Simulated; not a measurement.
**Cost against accuracy in the optics of GaN**

How far do the settings move the optical read-outs of GaN? The cell comes from an older database entry, whose edges can differ from later determinations, mostly by under a per cent.

Program: an electronic-structure code. Level of theory: DFT, PBE, plane-wave PAW, default files, scalar-relativistic, independent-particle optical response without local fields. Results are calculated unless marked as measured.

The database entry behind the starting cell differs from later determinations by our own check (about 0.3 % short, ideal inner coordinate), so it need not match the best structure at ambient conditions.

### Step 1. The structure

It takes space group P6_3mc (No. 186, hexagonal). Conventional cell: a = 3.180 Å, b = 3.180 Å, c = 5.166 Å, α = 90.00°, β = 90.00°, γ = 120.00°. Nearest to Ga lie 4 N at 1.94 to 1.95 Å. Nearest to N lie 4 Ga at 1.94 to 1.95 Å. Farther neighbours and most contacts between anions are not listed.

### Step 2. Spectrum

With the density converged, the vertical transitions are summed over the zone.

Contents of input.yaml:

```yaml
crystal:
  lattice:
    - [3.18, 0.0, 0.0]
    - [-1.59, 2.753960784, 0.0]
    - [0.0, 0.0, 5.166]
  atoms:
    - { symbol: Ga, position: [0.6666666667, 0.3333333333, 0.5] }
    - { symbol: Ga, position: [0.3333333333, 0.6666666667, 0.0] }
    - { symbol: "N", position: [0.6666666667, 0.3333333333, 0.875] }
    - { symbol: "N", position: [0.3333333333, 0.6666666667, 0.375] }
kpoints:
  mp_grid: { grid: [9, 9, 5] }
scf:
  occupations: { method: fixed }
hamiltonian:
  xc: pbe
  pseudopotentials: { kind: paw }
output:
  optics:
    e_range: [0, 14]
    de: 0.05
    sigma: 0.1
    nscf_kmesh: { grid: [9, 9, 5] }
    bands: { spectra_wanted_up_to: 14 }
```

Started as:

```sh
$ dft run input.yaml --threads 4 --pin off --max-ram 8192MiB --backend cpu --events-out ev --progress --plain --runs-dir out
```

Numbers of over 12 decimals in the logs are rounded to 6 here.

The program printed:

```text
[...]
Crystal: 4 atoms, lattice volume = 45.242 Å³
Basis set: ecut = 420 eV, 881 PW (Γ)
Bands: 22, of which v1, the nominal top of the filled ones, is band 18 counted from 1 (17 counted from 0)
[...]
Space group: P63mc (ITA 186), of the structure as read, at distance tolerance 3.6e-5 Å
k-points: 36 of 405 (time reversal used)
[...]
preconditioner: auto → Resta (q_TF=auto, 2.626 Å⁻¹)  ε∞=5.0  [insulator: Δε(μ)=1.958 eV  Ē_g=16.646 eV  n_scr=22 (ndim 8)  ℏωp=33.1 eV  f_vac=0.008  ε∞_Penn≈5.0]
[...]
SCF 1 converged in 9 iterations: F = -8335.796220 eV  dr2 = 2.42e-12
[...]
SCF converged after 9 iterations
Free energy (F): -8335.796220 eV
[...]
Fermi energy:    9.851949 eV
[...]
(head of the table of spectra)
# eps_inf(xx yy zz) = 5.879070 5.879070 5.996893
# eps_inf_bands = all
# eps_inf_summed_bands(xx yy zz) = 5.742395 5.742395 5.858134
# eps_inf_completed(xx yy zz) = 5.879070 5.879070 5.996893
# k_sum = mesh_cells
# eps2_relative_error = 0.0007
# eps_inf_relative_error = 0.0040
# f_sum_n_eff(xx yy zz) = 14.156218 14.156218 14.090914 of n_electrons = 36.000000
# f_sum_n_eff_momentum_only(xx yy zz) = 13.646979 13.646979 13.552632
# n_bands = 35
# n_bands_set_by = photon_energy
# valid_up_to_ev = 21.977472
# evaluated_top_ev = 42.600000
# all_electron_strengths = true
# band_completion = completed
# lanczos_steps = 7
# wanted_up_to_ev = 14.000000
# change_inside_cells = 0.0005 (estimated)
```

Wall time 25 s (4 threads of Arm Neoverse V2, shared host); peak memory 0.73 GiB.

This step gave:

- electronic dielectric constant ε∞, mean over x, y and z (by symmetry where fewer were run): 5.918
- absorption onset, first axis (α over 10⁴ cm⁻¹, or the direct gap if that lies higher): 1.985 eV
- main peak of Im epsilon, first axis: 7.875 eV
- photocurrent from vertical transitions in a film 500 nm thick on a perfect mirror (two passes), AM1.5G, no front reflection, all carriers collected: 14.52 mA/cm²
- least direct gap on the mesh: 1.964 eV
- bands summed: 35
- spectra valid up to: 21.98 eV
- program's estimate of the k-sum error in Im epsilon: 0.07 %
- electrons in the f-sum: 14.16

The Im ε has structure finer than the step of the table below, so its rows give means over 0.25 eV, whole bins alone (the curve runs from 0 to 14 eV). Peaks (eV: height): E ∥ x or y 6.600: 8.32, 7.850: 9.02, 9.050: 7.44, 11.000: 7.56; E ∥ z 5.850: 9.69, 7.850: 8.80, 9.750: 6.80, 10.750: 11.1, 11.500: 9.20.

The Im ε by photon energy; means over each step:

```csv
photon energy (eV),E ∥ x or y,E ∥ z
1.50,0,0
1.75,0.00565,0.00106
2.00,0.324,0.205
2.25,0.852,0.815
2.50,1.08,1.11
2.75,1.20,1.28
3.00,1.29,1.40
3.25,1.35,1.49
3.50,1.40,1.57
3.75,1.46,1.65
4.00,1.52,1.73
4.25,1.60,1.82
4.50,1.71,1.94
4.75,1.88,2.09
5.00,2.16,2.32
5.25,2.89,2.68
5.50,4.75,3.67
5.75,6.48,8.03
6.00,6.00,9.28
6.25,5.80,8.46
6.50,7.69,7.79
6.75,7.77,7.30
7.00,6.52,7.15
7.25,5.94,6.89
7.50,6.37,6.99
7.75,8.24,8.08
8.00,8.75,7.68
8.25,7.47,5.37
8.50,5.39,3.91
8.75,5.37,3.44
9.00,7.09,3.72
9.25,6.62,4.85
9.50,6.27,5.35
9.75,6.09,6.29
10.00,4.91,4.44
10.25,4.15,4.00
10.50,4.38,5.76
10.75,5.96,10.5
11.00,7.27,8.30
11.25,7.09,7.42
11.50,6.84,8.95
11.75,6.23,6.95
12.00,5.01,4.19
12.25,4.14,3.10
12.50,3.41,2.54
12.75,2.58,2.19
13.00,2.25,1.91
13.25,2.10,1.78
13.50,1.96,1.77
13.75,1.88,1.71
```

### Step 3. Scissors of 0.4 eV

A scissors shift moves all empty bands up rigidly, as a cheap stand-in for the quasiparticle correction.

input.yaml, as its differences from that of step 2:

```diff
@@ -22,2 +22,3 @@
     sigma: 0.1
+    scissors: 0.4
     nscf_kmesh: { grid: [9, 9, 5] }
```

The program printed:

```text
[...]
Crystal: 4 atoms, lattice volume = 45.242 Å³
Basis set: ecut = 420 eV, 881 PW (Γ)
Bands: 22, of which v1, the nominal top of the filled ones, is band 18 counted from 1 (17 counted from 0)
[...]
k-points: 36 of 405 (time reversal used)
[...]
SCF 1 converged in 9 iterations: F = -8335.796220 eV  dr2 = 2.42e-12
[...]
SCF converged after 9 iterations
Free energy (F): -8335.796220 eV
[...]
Fermi energy:    9.851949 eV
[...]
(head of the table of spectra)
# eps_inf(xx yy zz) = 5.613560 5.613560 5.721487
# eps_inf_bands = all
# eps_inf_summed_bands(xx yy zz) = 5.477906 5.477906 5.583772
# eps_inf_completed(xx yy zz) = 5.613560 5.613560 5.721487
# k_sum = mesh_cells
# eps2_relative_error = 0.0007
# eps_inf_relative_error = 0.0040
# f_sum_n_eff(xx yy zz) = 14.156218 14.156218 14.090914 of n_electrons = 36.000000
# f_sum_n_eff_momentum_only(xx yy zz) = 13.646979 13.646979 13.552632
# n_bands = 35
# n_bands_set_by = photon_energy
# valid_up_to_ev = 22.377472
# evaluated_top_ev = 43.000000
# all_electron_strengths = true
# band_completion = completed
# lanczos_steps = 7
# wanted_up_to_ev = 14.000000
# change_inside_cells = 0.0005 (estimated)
```

Elapsed: 26 s, on 4 threads; peak memory 0.73 GiB.

Read-outs, printed or worked out from the files:

| Item | Value |
| --- | --- |
| electronic dielectric constant ε∞, mean over x, y and z (by symmetry where fewer were run) | 5.650 |
| absorption onset, first axis (α over 10⁴ cm⁻¹, or the direct gap if that lies higher) | 2.370 eV |
| main peak of Im epsilon, first axis | 8.275 eV |
| photocurrent from vertical transitions in a film 500 nm thick on a perfect mirror (two passes), AM1.5G, no front reflection, all carriers collected | 7.620 mA/cm² |
| least direct gap on the mesh | 2.364 eV |
| spectra valid up to | 22.38 eV |

The runs together, line E ∥ x or y. Table of Im ε, E ∥ x or y by photon energy; read off at these points:

```csv
photon energy (eV),base run,scissors of 0.4 eV
1.750,2.7e-4,0
2.000,0.307,0
2.250,0.866,0.0147
2.500,1.08,0.612
2.750,1.20,0.969
3.000,1.29,1.14
3.250,1.35,1.24
3.500,1.40,1.31
3.750,1.46,1.37
4.000,1.52,1.42
4.250,1.60,1.48
4.500,1.70,1.55
4.750,1.87,1.63
5.000,2.15,1.76
5.250,2.79,1.96
5.500,4.61,2.32
5.700,6.64,3.09
5.750,6.63,3.47
6.000,6.00,5.86
6.250,5.62,6.38
6.500,7.93,5.73
6.600,8.32,5.57
6.750,7.79,6.19
7.000,6.45,8.32
7.250,5.89,7.35
7.500,6.27,6.09
7.750,8.35,5.93
7.850,9.02,6.12
8.000,8.70,6.85
8.250,7.51,9.02
8.500,5.30,8.59
8.750,5.29,6.51
9.000,7.38,4.84
9.050,7.44,4.79
9.250,6.61,6.03
9.500,6.25,7.28
9.750,6.18,6.20
10.000,4.92,6.47
10.250,4.12,5.56
10.500,4.26,4.50
10.750,5.96,4.00
11.000,7.56,4.92
11.250,7.09,6.54
11.500,6.78,7.06
11.750,6.31,7.23
12.000,4.98,6.68
12.250,4.14,5.75
12.500,3.44,4.60
12.750,2.53,3.84
13.000,2.24,3.08
13.250,2.11,2.36
13.500,1.96,2.18
13.750,1.88,2.05
14.000,1.91,1.90
```

ε∞ goes from 5.92 to 5.65, the least direct gap goes from 1.96 to 2.36 eV, the onset goes from 1.99 to 2.37 eV and the main peak goes from 7.87 to 8.27 eV, at about the same cost.

### Step 4. Scissors of 0.8 eV

The gap is opened by hand; the transitions move up and the static response falls.

input.yaml, as its differences from that of step 3:

```diff
@@ -22,3 +22,3 @@
     sigma: 0.1
-    scissors: 0.4
+    scissors: 0.8
     nscf_kmesh: { grid: [9, 9, 5] }
```

The program printed:

```text
[...]
Crystal: 4 atoms, lattice volume = 45.242 Å³
Basis set: ecut = 420 eV, 881 PW (Γ)
Bands: 22, of which v1, the nominal top of the filled ones, is band 18 counted from 1 (17 counted from 0)
[...]
k-points: 36 of 405 (time reversal used)
[...]
SCF 1 converged in 9 iterations: F = -8335.796220 eV  dr2 = 2.42e-12
[...]
SCF converged after 9 iterations
Free energy (F): -8335.796220 eV
[...]
Fermi energy:    9.851949 eV
[...]
(head of the table of spectra)
# eps_inf(xx yy zz) = 5.382284 5.382284 5.481567
# eps_inf_bands = all
# eps_inf_summed_bands(xx yy zz) = 5.237010 5.237010 5.335683
# eps_inf_completed(xx yy zz) = 5.382284 5.382284 5.481567
# k_sum = mesh_cells
# eps2_relative_error = 0.0007
# eps_inf_relative_error = 0.0042
# f_sum_n_eff(xx yy zz) = 13.819989 13.819989 13.799147 of n_electrons = 36.000000
# f_sum_n_eff_momentum_only(xx yy zz) = 13.420840 13.420840 13.365174
# n_bands = 34
# n_bands_set_by = photon_energy
# valid_up_to_ev = 22.344535
# evaluated_top_ev = 41.850000
# all_electron_strengths = true
# band_completion = completed
# lanczos_steps = 7
# wanted_up_to_ev = 14.000000
# change_inside_cells = 0.0005 (estimated)
```

Elapsed: 25 s, on 4 threads; peak memory 0.72 GiB.

This step gave:

* electronic dielectric constant ε∞, mean over x, y and z (by symmetry where fewer were run): 5.415
* absorption onset, first axis (α over 10⁴ cm⁻¹, or the direct gap if that lies higher): 2.764 eV
* main peak of Im epsilon, first axis: 8.675 eV
* photocurrent from vertical transitions in a film 500 nm thick on a perfect mirror (two passes), AM1.5G, no front reflection, all carriers collected: 3.244 mA/cm²
* least direct gap on the mesh: 2.764 eV
* bands summed: 34
* spectra valid up to: 22.34 eV
* electrons in the f-sum: 13.82

The Im ε, E ∥ x or y has structure finer than the step of the table below, so its rows give means over 0.5 eV, whole bins alone (the curve runs from 0 to 14 eV). Peaks (eV: height): base run 6.60: 8.32, 7.85: 9.02, 9.05: 7.44, 11.00: 7.56; scissors of 0.8 eV 7.40: 8.32, 8.65: 9.02, 9.85: 7.44, 11.80: 7.56.

The runs together, line E ∥ x or y. Im ε, E ∥ x or y against photon energy; means over each step:

```csv
photon energy (eV),base run,scissors of 0.8 eV
1.5,1.6e-5,0
2.0,0.357,0
2.5,1.07,0.0153
3.0,1.28,0.728
3.5,1.40,1.18
4.0,1.52,1.34
4.5,1.71,1.45
5.0,2.20,1.58
5.5,4.80,1.85
6.0,6.02,2.81
6.5,7.35,5.96
7.0,6.63,5.99
7.5,6.59,7.75
8.0,8.59,6.09
8.5,5.65,7.75
9.0,6.71,7.67
9.5,6.32,5.47
10.0,4.97,6.79
10.5,4.60,6.05
11.0,6.96,4.34
11.5,6.84,5.63
12.0,5.08,7.17
12.5,3.38,6.29
13.0,2.26,4.32
13.5,1.97,2.79
```

ε∞ goes from 5.92 to 5.42, the least direct gap goes from 1.96 to 2.76 eV, the onset goes from 1.99 to 2.76 eV and the main peak goes from 7.87 to 8.67 eV, at about the same cost.

### Step 5. Scissors of 1.2 eV

input.yaml, as its differences from that of step 4:

```diff
@@ -22,3 +22,3 @@
     sigma: 0.1
-    scissors: 0.8
+    scissors: 1.2
     nscf_kmesh: { grid: [9, 9, 5] }
```

The program printed:

```text
[...]
Crystal: 4 atoms, lattice volume = 45.242 Å³
Basis set: ecut = 420 eV, 881 PW (Γ)
Bands: 22, of which v1, the nominal top of the filled ones, is band 18 counted from 1 (17 counted from 0)
[...]
k-points: 36 of 405 (time reversal used)
[...]
SCF 1 converged in 9 iterations: F = -8335.796220 eV  dr2 = 2.42e-12
[...]
SCF converged after 9 iterations
Free energy (F): -8335.796220 eV
[...]
Fermi energy:    9.851949 eV
[...]
(head of the table of spectra)
# eps_inf(xx yy zz) = 5.177411 5.177411 5.269447
# eps_inf_bands = all
# eps_inf_summed_bands(xx yy zz) = 5.033355 5.033355 5.124664
# eps_inf_completed(xx yy zz) = 5.177411 5.177411 5.269447
# k_sum = mesh_cells
# eps2_relative_error = 0.0007
# eps_inf_relative_error = 0.0048
# f_sum_n_eff(xx yy zz) = 13.819989 13.819989 13.799147 of n_electrons = 36.000000
# f_sum_n_eff_momentum_only(xx yy zz) = 13.420840 13.420840 13.365174
# n_bands = 34
# n_bands_set_by = photon_energy
# valid_up_to_ev = 22.744535
# evaluated_top_ev = 42.250000
# all_electron_strengths = true
# band_completion = completed
# lanczos_steps = 6
# wanted_up_to_ev = 14.000000
# change_inside_cells = 0.0004 (estimated)
```

Run time: 25 s. Hardware: 4 threads; peak memory 0.73 GiB; 97 s of CPU time.

This step gave:

```
electronic dielectric constant ε∞, mean over x, y and z (by symmetry where fewer were run)                                                          : 5.208
absorption onset, first axis (α over 10⁴ cm⁻¹, or the direct gap if that lies higher)                                                               : 3.164 eV
main peak of Im epsilon, first axis                                                                                                                 : 9.075 eV
photocurrent from vertical transitions in a film 500 nm thick on a perfect mirror (two passes), AM1.5G, no front reflection, all carriers collected : 1.112 mA/cm²
least direct gap on the mesh                                                                                                                        : 3.164 eV
spectra valid up to                                                                                                                                 : 22.74 eV
```

The runs together, line E ∥ x or y. The Im ε, E ∥ x or y by photon energy; read off at these points:

```csv
photon energy (eV),base run,scissors of 1.2 eV
1.750,2.7e-4,0
2.000,0.307,0
2.250,0.866,0
2.500,1.08,0
2.750,1.20,0
3.000,1.29,0.00249
3.250,1.35,0.471
3.500,1.40,0.921
3.750,1.46,1.11
4.000,1.52,1.22
4.250,1.60,1.30
4.500,1.70,1.36
4.750,1.87,1.41
5.000,2.15,1.47
5.250,2.79,1.53
5.500,4.61,1.61
5.700,6.64,1.70
5.750,6.63,1.73
6.000,6.00,1.91
6.250,5.62,2.23
6.500,7.93,3.09
6.600,8.32,3.86
6.750,7.79,5.18
7.000,6.45,6.52
7.250,5.89,5.87
7.500,6.27,5.82
7.750,8.35,8.26
7.800,8.77,8.32
7.850,9.02,8.18
8.000,8.70,7.59
8.250,7.51,6.24
8.500,5.30,5.89
8.750,5.29,6.50
9.000,7.38,8.77
9.050,7.44,9.02
9.250,6.61,8.65
9.500,6.25,6.99
9.750,6.18,5.03
10.000,4.92,5.66
10.250,4.12,7.44
10.500,4.26,6.39
10.750,5.96,6.38
11.000,7.56,5.87
11.250,7.09,4.70
11.500,6.78,4.05
11.750,6.31,4.53
12.000,4.98,6.17
12.250,4.14,7.32
12.500,3.44,7.22
12.750,2.53,6.72
13.000,2.24,6.04
13.250,2.11,4.78
13.500,1.96,3.99
13.750,1.88,3.27
14.000,1.91,2.43
```

ε∞ goes from 5.92 to 5.21, the least direct gap goes from 1.96 to 3.16 eV, the onset goes from 1.99 to 3.16 eV and the main peak goes from 7.87 to 9.07 eV, at about the same cost.

### Step 6. Scissors of 1.6 eV

input.yaml, as its differences from that of step 5:

```diff
@@ -22,3 +22,3 @@
     sigma: 0.1
-    scissors: 1.2
+    scissors: 1.6
     nscf_kmesh: { grid: [9, 9, 5] }
```

The program printed:

```text
[...]
Crystal: 4 atoms, lattice volume = 45.242 Å³
Basis set: ecut = 420 eV, 881 PW (Γ)
Bands: 22, of which v1, the nominal top of the filled ones, is band 18 counted from 1 (17 counted from 0)
[...]
k-points: 36 of 405 (time reversal used)
[...]
SCF 1 converged in 9 iterations: F = -8335.796220 eV  dr2 = 2.42e-12
[...]
SCF converged after 9 iterations
Free energy (F): -8335.796220 eV
[...]
Fermi energy:    9.851949 eV
[...]
(head of the table of spectra)
# eps_inf(xx yy zz) = 4.994322 4.994322 5.079720
# eps_inf_bands = all
# eps_inf_summed_bands(xx yy zz) = 4.841046 4.841046 4.929346
# eps_inf_completed(xx yy zz) = 4.994322 4.994322 5.079720
# k_sum = mesh_cells
# eps2_relative_error = 0.0007
# eps_inf_relative_error = 0.0050
# f_sum_n_eff(xx yy zz) = 13.490782 13.490782 13.568780 of n_electrons = 36.000000
# f_sum_n_eff_momentum_only(xx yy zz) = 13.189553 13.189553 13.240400
# n_bands = 33
# n_bands_set_by = photon_energy
# valid_up_to_ev = 19.695289
# evaluated_top_ev = 42.200000
# all_electron_strengths = true
# band_completion = completed
# lanczos_steps = 6
# wanted_up_to_ev = 14.000000
# change_inside_cells = 0.0004 (estimated)
```

The job ended after 24 s (4 threads; peak memory 0.72 GiB).

Numbers from this step:

- electronic dielectric constant ε∞, mean over x, y and z (by symmetry where fewer were run): 5.023
- absorption onset, first axis (α over 10⁴ cm⁻¹, or the direct gap if that lies higher): 3.564 eV
- main peak of Im epsilon, first axis: 9.474 eV
- photocurrent from vertical transitions in a film 500 nm thick on a perfect mirror (two passes), AM1.5G, no front reflection, all carriers collected: 0.3296 mA/cm²
- least direct gap on the mesh: 3.564 eV
- bands summed: 33
- spectra valid up to: 19.70 eV
- electrons in the f-sum: 13.49

(Part 1 of 2 ends here.)

[Logs are printed without paths, hosts, clocks, repeated set-up lines and the standing remarks that a program may print on its own settings, such as how far it seeks lower states.]

[Hosts, paths, dates, database ids (printed as entryN), source tags and the programs' standing remarks are cut or masked in the printed files.]
